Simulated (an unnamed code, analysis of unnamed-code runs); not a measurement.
# Li2Si2O5 (Ccc2): V_O (site 2), q = +1, part 2 of 2

Wanted: the geometry of V_O (site 2) at charge +1 in Li2Si2O5 (Ccc2), and the states that it brings. We take a cell of 144 host atoms with 1 O taken out.

unnamed code; plane-wave PAW DFT, PBEsol; relaxation and single points of a defect supercell at fixed charge in a uniform background.

So far: Starting point; Geometry, PBEsol.

### Step 3. Single point on the relaxed structure

Level of this step: plane-wave PAW DFT, PBEsol; single point of a charged defect supercell on the structure relaxed with PBEsol (unnamed code).

This run also reports how far each state near the gap is spread, and the spin density at the nuclei.

qp1_M1.point/input.yaml reads:

```yaml
crystal:
  checkpoint: "../qp1_M1.relax_smeared.run"
  host: checkpoint
total_charge: 1
basis:
  ecutwfc: 420
  xc_grid: 2
hamiltonian:
  xc: pbesol
kpoints:
  mp_grid: { grid: [1, 1, 1] }
magnetization:
  spin_polarized: true
  initial_magnetization: 1
  spin_locking: { lock_magnetization: hard }
scf:
  occupations: { method: fermi_dirac, width: 0.01 }
  max_iter: 60
output:
  forces: true
  eigenvalues: true
  charged_corrections:
    epsilon: [2.52, 2.54, 2.57]
    static_epsilon: [5.05, 4.97, 5.61]
    defect_position: [0.452565, 0.362839, 0.465158]
  eigenstates: { localisation: true }
  populations: true
  efg: {}
  band_densities: [{ bands: [v1, v1] }, { bands: [c1, c1] }]
  write_density: true
  write_potential: true
  volumetric_format: npy
checkpoint:
  read: "../qp1_M1.relax_smeared.run"
  write: "../qp1_M1.point.run"
  compress: false
  write_wavefunctions: false
  write_every: 100000
```

Started as:

```
dft run input.yaml --threads 4 --pin off --max-ram 15073MiB --backend cpu --events-out ev --progress --plain --runs-dir out
```

Numbers of over 12 decimals in the logs are rounded to 6 here.

The program printed:

```text
[...]
crystal.checkpoint: the structure is that of <dir>, a `relax` run, at its step 10: its result, under pbesol at a charge of 1 e; 143 atoms read, 0 with a starting moment; crystal.structure_sha256 for this input is
[...]
Crystal: 143 atoms, lattice volume = 1637.581 Å³
Basis set: ecut = 420 eV, 31987 PW (Γ), exchange–correlation on 160×200×144 points (8 copies of the dense FFT grid, shifted against one another)
Bands: 492, of which v1, the nominal top of the filled ones, is band 349 counted from 1 (348 counted from 0)
Symmetry: 1 space group operations
[...]
k-points: 1
[...]
Starting moments: Σ|m| = 1 μB on 143 of 143 sites; this step starts from the density that it was given
[...]
SCF iter   1: F=—  HF=-70871.655781 eV  |F-HF|=—  |Δ(HF+E_count)|=         —  Δρ=9.00e-7 (↑8.96e-7 ↓9.00e-7)  dr2=5.88e-8  dr2_m=4.03e-10  M=1.000 μB ∫|m|=1.045 μB  β_m=0.30  ethr=2.67e-11  ⟨swp⟩=4.0  Hψ=2314  notcnv=0
[...]
SCF iter   2: F=-70871.655781 eV  HF=-70871.655781 eV  |F-HF|=3.54e-8  |Δ(HF+E_count)|=   2.04e-8  Δρ=6.81e-7 (↑6.78e-7 ↓6.81e-7)  dr2=3.73e-8  dr2_m=2.49e-10  M=1.000 μB ∫|m|=1.045 μB  ethr=8.44e-12  ⟨swp⟩=6.5  Hψ=4292  notcnv=0
SCF 1 converged in 2 iterations: F = -70871.655781 eV  dr2 = 3.73e-8
[...]
SCF converged after 2 iterations
Magnetization: 1.0000 μB (349.0000 up, 348.0000 down)
Absolute magnetization: 1.0487 μB (∫|ρ↑−ρ↓|, with the PAW one-centre terms)
[...]
Per-site moments (μB) at R_I (Å): [(3.702846270843831e-5, 0.797084), (-8.514499670004109e-5, 0.790737), (-9.003227579096088e-7, 0.797842), [... 140 left out ...]
Free energy (F): -70871.655781 eV
[...]
Internal energy: -70871.655781 eV  (E = F + TS)
E sigma→0 (E₀):  -70871.655781 eV
Fermi energy:    3.428123 (↑ 5.277934, ↓ 3.304881) eV
[...]
--- Forces (eV/Å), atoms counted from 1 ---
  atom   1  Li     0.00059072    -0.00119293    -0.00000380
  atom   2  Li    -0.00054700     0.00132246     0.00120421
  [... 13 atoms left out ...]
  atom  16  Si    -0.00554062     0.00095169    -0.00488275
  [... 5 atoms left out ...]
  atom  22  O      0.00616098    -0.00438585     0.00587566
  [... 1 atom left out ...]
  atom  24  O      0.00428165    -0.00033641    -0.00336235
  [... 14 atoms left out ...]
  atom  39  Li     0.00053377     0.00463654     0.00414945
  [... 11 atoms left out ...]
  atom  51  Si    -0.00156899     0.00324802    -0.00204502
  [... 38 atoms left out ...]
  atom  90  O      0.00129473    -0.00215896    -0.00292356
  [... 11 atoms left out ...]
  atom 102  O     -0.00291969    -0.00033035    -0.00052800
  [... 15 atoms left out ...]
  atom 118  Si     0.00347042    -0.00068687     0.00751536
  [... 13 atoms left out ...]
  atom 132  O     -0.00828996    -0.00145972     0.00052437
  [... 5 atoms left out ...]
  atom 138  O     -0.00321791    -0.00333849    -0.00490048
  [... 5 atoms left out ...]
  max |Σ_I F_I| component: 3.57e-5 eV/Å
--- PAW observables at the nuclei: V_zz in 10²¹ V/m², potentials from the cell's mean, atoms counted from 1 ---
  [... 30 lines on atoms farther from the defect left out ...]
  atom  16  Si V_zz =    +6.256898   η = 0.6463   by run symmetry: allowed
            electrostatic potential = -1354.074302 V   contact ρ = 12755.274275 e/Å³   contact ρ_s (e/Å³): all electrons +1.660844, valence +1.672871
  [... 10 lines on atoms farther from the defect left out ...]
  atom  22  O  V_zz =    +9.772692   η = 0.3455   by run symmetry: allowed
[...]
atom  24  O  V_zz =    +5.831813   η = 0.7879   by run symmetry: allowed
[...]
atom  39  Li V_zz =    +0.340492   η = 0.1064   by run symmetry: allowed
[...]
atom  51  Si V_zz =    -4.145116   η = 0.5550   by run symmetry: allowed
[...]
atom  90  O  V_zz =    +5.401884   η = 0.6935   by run symmetry: allowed
[...]
atom 102  O  V_zz =    +8.622383   η = 0.6399   by run symmetry: allowed
[...]
atom 118  Si V_zz =    +6.904059   η = 0.6879   by run symmetry: allowed
[...]
atom 132  O  V_zz =    +9.589542   η = 0.2136   by run symmetry: allowed
[...]
atom 138  O  V_zz =    +8.241625   η = 0.8529   by run symmetry: allowed
[...]
F Makov-Payne    = n/a  (the rows are of the electrons' constant alone; dft place-levels tells what screens the charge)
[...]
--- Band table (eV) ---
[...]
--- Löwdin populations: 143 sites ---
  site symbol       q [e]    m [muB]
     0     Li      2.2168     0.0001
     1     Li      2.2193     0.0003
  [... 13 atoms left out ...]
    15     Si      2.5597     0.2604
  [... 5 atoms left out ...]
    21      O      6.7524     0.0486
  [... 1 atom left out ...]
    23      O      6.8827     0.0866
  [... 14 atoms left out ...]
    38     Li      2.2179     0.0113
  [... 11 atoms left out ...]
    50     Si      2.3260     0.0008
  [... 38 atoms left out ...]
    89      O      6.8866     0.1080
  [... 11 atoms left out ...]
   101      O      6.7848     0.0287
  [... 15 atoms left out ...]
   117     Si      2.5410     0.2385
  [... 13 atoms left out ...]
   131      O      6.7511     0.0477
  [... 5 atoms left out ...]
   137      O      6.7720     0.0328
  [... 5 atoms left out ...]
  spilling = 0.012502 (of n_electrons = 697.000000)
--- Band densities, each state counted as filled ---
  window                                       electrons  max residual (eV)  cut levels
  bands: [v1, v1]                    1.000000 + 1.000000             3.1e-5           0
  bands: [c1, c1]                    1.000000 + 1.000000             2.3e-5           0
```

Run time: 95 s. Hardware: 4 threads of Arm Neoverse N1, shared host; peak memory 3.9 GiB.

States next to the filling edge at the first k-point, on the run's own zero (eigenstates.tsv). The participation number counts the atoms that a state is spread over, of 143; bands count from 0.

```csv
spin,band,energy (eV),occupation,participation,largest share on,share
down,342,2.497,1.00,29.4,O55,0.08
down,343,2.542,1.00,29.9,O52,0.08
down,344,2.550,1.00,29.9,O143,0.10
down,345,2.595,1.00,25.0,O127,0.10
down,346,2.597,1.00,24.5,O23,0.12
down,347,2.642,1.00,24.5,O127,0.10
down,348,3.968,0.00,6.5,Si16,0.26
down,349,7.842,0.00,125.3,O129,0.01
down,350,8.313,0.00,7.8,Si118,0.24
down,351,8.571,0.00,109.5,O22,0.02
down,352,8.942,0.00,27.3,Li39,0.12
up,343,2.541,1.00,29.8,O52,0.07
up,344,2.548,1.00,29.4,O143,0.10
up,345,2.594,1.00,26.1,O127,0.09
up,346,2.596,1.00,24.8,O23,0.11
up,347,2.641,1.00,24.4,O127,0.10
up,348,2.889,1.00,8.3,Si16,0.21
up,349,7.667,0.00,6.2,Si118,0.27
up,350,7.820,0.00,117.1,Si118,0.03
up,351,8.542,0.00,98.5,O22,0.03
up,352,8.643,0.00,14.8,Li39,0.17
up,353,8.973,0.00,45.7,Si118,0.07
```

Under PBEsol at the zone centre alone, the highest filled state is spin up, spread over 8 of 143 atoms, and the lowest empty one, 1.08 eV above it, is spin down, spread over 7 of 143 atoms.

Valence electrons by atom (Löwdin), nearest atoms first, with the excess over far atoms of the same element, which can also hold differences between inequivalent host sites (the log counts sites from 0):

```csv
atom,distance from the centre (Å),electrons,excess
Si16,1.63,2.560,0.232
Si118,1.71,2.541,0.213
Li39,2.23,2.218,-0.001
O24,2.42,6.883,0.023
O138,2.49,6.772,-0.088
O22,2.53,6.752,-0.108
O90,2.63,6.887,0.027
O132,2.64,6.751,-0.109
```

The largest moments in the atoms' spheres: O90 0.08, O24 0.06, O132 0.04, O22 0.04, Si16 0.03, O138 0.03 μB.

Contact couplings A = (2/3) μ0 ge μB gN μN ρs / (2S h), for each element's most abundant magnetic isotope:

```csv
atom,isotope,distance from the centre (Å),contact spin density (e/Å³),A (MHz)
Si16,29Si,1.63,1.66,-218.7
Si118,29Si,1.71,1.41,-185.5
O132,17O,2.64,0.526,-47.2
O102,17O,2.71,0.512,-46.0
O22,17O,2.53,0.311,-27.9
O138,17O,2.49,0.202,-18.1
O90,17O,2.63,0.198,-17.7
O24,17O,2.42,0.181,-16.3
Si82,29Si,4.35,0.0791,-10.4
Si116,29Si,4.17,0.0702,-9.2
```

Spin density in the bc plane at fractional x = 0.453, through the centre, with atoms of Li and Si and O within 0.45 Å of it.

Ten even steps from '0' (0.00 e/Å³) to '9' (0.18 e/Å³), each cell a mean:
```
00000000000000000000000000000000000000000
00000000000000000000000000000000000000000
00000000000000000000000000000000000000000
00000000000000000000000000000000000000000
00000000000000000000000000000000000000000
00000000000000000000000000000000000000000
00000000000000000000000000000000000000000
00000000000000000000000000000000000000000
00000000000000000000000000000000000000000
00000000000000000000000000000000000000000
00000000000001111000000000000000000000000
00000000000012332100000000000000000000000
00000000000024543100000000000000000000000
00000000000025763100000000000000000000000
00000000000026984100000000000000000000000
00000000000013552000000000000000000000000
00000000000000000000000000000000000000000
00000000000000000000000000000000000000000
00000000000000000000000000000000000000000
00000000000000000000000000000000000000000
00000000000000000000000000000000000000000
00000000000000000000000000000000000000000
00000000000000000000000000000000000000000
00000000000000000000000000000000000000000
```
Columns run along b (14.7 Å), rows up along c (9.6 Å). Atoms in or near the plane, at fractional coordinates: Li at (0.06, 0.05), Li at (0.94, 0.30), Si at (0.65, 0.05), Si at (0.35, 0.30), O at (0.07, 0.25), O at (0.93, 0.50), O at (0.64, 0.22), Li at (0.05, 0.55), Li at (0.94, 0.80), Si at (0.65, 0.55), Si at (0.35, 0.79), O at (0.07, 0.75), O at (0.93, 0.00), O at (0.36, 0.96) and more.

Electrostatic potential energy in the bc plane at fractional x = 0.453, through the centre, with atoms of Li and Si and O within 0.45 Å of it. With pseudopotentials it is smooth inside the atoms' cores, unlike the true potential.

Ten even steps from '0' (-37 eV) to '9' (9 eV), each cell a mean:
```
98889999999994002899999986557899999994369
99999999999995003899999998888999999999899
99999999999987557999999999999999999999999
99999999999873126899999999999999999997668
99768999999850004799999998899999999986347
97326999999862005899999983148999999997558
98437999999986557999999960017999999999889
99999999999998888999999972028999999999999
99899999999999999999999986567899999999999
86568999999999999999999973014799999999999
85358999999999999999999861002789999997689
86568999999999999999999972004799999983259
99889999999999999999999987557899999995369
99999999999998889999999998889999999999899
99999999999986567899999999999999999999999
99999999999851005899999999999999999997668
99768999998740003799999998899999999986347
97226999998850004899999983148999999997558
98437999999975457899999960017999999999889
99989999999998888999999971028999999999999
99999999999999999999999986567999999999999
97678999999999999999999873015899999999999
85358999999999889999999861002799999997689
86568999999997326999999972004799999983259
```
Columns run along b (14.7 Å; values clipped at the 3rd and 97th percentile), rows up along c (9.6 Å). Atoms in or near the plane, at fractional coordinates: Li at (0.06, 0.05), Li at (0.94, 0.30), Si at (0.65, 0.05), Si at (0.35, 0.30), O at (0.07, 0.25), O at (0.93, 0.50), O at (0.64, 0.22), Li at (0.05, 0.55), Li at (0.94, 0.80), Si at (0.65, 0.55), Si at (0.35, 0.79), O at (0.07, 0.75), O at (0.93, 0.00), O at (0.36, 0.96) and more.

Valence density in the bc plane at fractional x = 0.453, through the centre, with atoms of Li and Si and O within 0.45 Å of it. It is the smooth field of the valence electrons, not physical close to the nuclei.

Values in e/Å³, 13 rows by 16 columns, each cell a mean:
```
0.1 0.0 0.0 0.0 0.1 3.7 2.7 0.1 0.0 0.2 0.3 0.2 0.1 0.1 1.0 0.9
0.1 0.1 0.1 0.1 0.1 0.9 0.7 0.0 0.0 0.1 0.1 0.0 0.0 0.0 0.1 0.2
0.6 1.3 0.2 0.2 0.3 0.3 0.2 0.1 0.0 0.3 0.9 0.1 0.0 0.0 0.5 1.3
0.8 1.8 0.2 0.2 0.3 0.4 0.3 0.1 0.0 1.5 4.8 0.3 0.0 0.0 0.1 0.1
0.1 0.2 0.0 0.0 0.1 0.2 0.1 0.0 0.0 0.5 1.6 0.2 0.0 0.0 0.1 0.1
0.8 0.7 0.0 0.0 0.0 0.1 0.1 0.0 0.0 0.2 0.3 0.3 0.2 0.1 0.6 0.6
0.2 0.2 0.0 0.0 0.0 0.1 0.1 0.0 0.0 0.2 0.4 0.3 0.3 0.1 1.7 1.5
0.1 0.1 0.0 0.0 0.1 0.2 0.1 0.0 0.0 0.1 0.2 0.1 0.1 0.0 0.4 0.3
0.2 0.4 0.1 0.3 0.4 0.2 0.2 0.1 0.0 0.1 0.2 0.1 0.0 0.0 0.3 0.7
1.0 2.2 0.2 0.3 0.5 0.3 0.3 0.1 0.0 1.0 3.0 0.2 0.0 0.0 0.3 0.7
0.4 0.8 0.1 0.1 0.1 0.2 0.2 0.0 0.0 1.2 3.8 0.3 0.0 0.0 0.0 0.1
0.3 0.3 0.0 0.0 0.0 0.1 0.1 0.0 0.0 0.3 0.6 0.2 0.1 0.1 0.2 0.2
0.8 0.7 0.0 0.0 0.1 1.2 0.9 0.0 0.1 0.2 0.3 0.4 0.3 0.1 1.5 1.3
```
Columns run along b (14.7 Å), rows up along c (9.6 Å). Atoms in or near the plane, at fractional coordinates: Li at (0.06, 0.05), Li at (0.94, 0.30), Si at (0.65, 0.05), Si at (0.35, 0.30), O at (0.07, 0.25), O at (0.93, 0.50), O at (0.64, 0.22), Li at (0.05, 0.55), Li at (0.94, 0.80), Si at (0.65, 0.55), Si at (0.35, 0.79), O at (0.07, 0.75), O at (0.93, 0.00), O at (0.36, 0.96) and more.

From the caveats of place-levels on the PBEsol run of this state at the zone centre alone, each cut to its opening words:

- charge +1 (1 μB): its only k-point is the zone centre, where a defect's energies can be off by tenths of an eV or more
- charge +1 (1 μB): flagged: stability check not made

### Step 4. Outcome

- charge: +1
- total moment: 1.00 μB, locked in the input
- energy gained in the first finished relaxation of this state as set up: 12.07 eV, from the randomly displaced start
- largest displacement from the ideal sites: 0.28 Å
- atoms nearest to the centre: Si 1.63, Si 1.71, Li 2.23, O 2.42, O 2.49, O 2.53 Å
- highest filled state at the first k-point: spin up, spread over 8 of 143 atoms
- lowest empty state at the first k-point: 1.08 eV above it, spin down, spread over 7 of 143 atoms
- largest contact hyperfine coupling: -219 MHz (29Si, Si16)

**Reading.** At charge +1 the cell relaxes by 12.07 eV from its start (a figure that depends in part on that start) in its first finished relaxation; after the last one (PBEsol) atoms stand up to 0.28 Å from the ideal sites; at the first k-point the highest filled state is spread over 8 of 143 atoms and the lowest empty one lies 1.08 eV above it. place-levels (PBEsol) holds charge +1 at 1 μB. The energy fell by 12.072 eV from the randomly displaced start; against the sites as typed, O24 ends farthest off, by 0.28 Å, once the mean shift is taken out. Against a neutral run at the same places, place-levels reads the difference in charge as narrow (1.21 Å where it is widest against the cell, wide from 1.66 Å); the carrier so read can be that of either run. Keep in mind: sampling at the zone centre alone can move energies of charged and open-shell states by tenths of an eV or more in cells of this size; PBEsol makes the gap too small and tends to spread out bound carriers.

[Logs are printed without paths, hosts, clocks, repeated set-up lines and the standing remarks that a program may print on its own settings, such as how far it seeks lower states.]

[Hosts, paths, dates, database ids (printed as entryN), source tags and the programs' standing remarks are cut or masked in the printed files.]

[A defect's name tells the site on which it was built; relaxed atoms can leave that site.]

[For some hosts the program warned that the k-mesh of the response run may be too coarse for force constants and the static dielectric constant; such warnings are not shown here.]
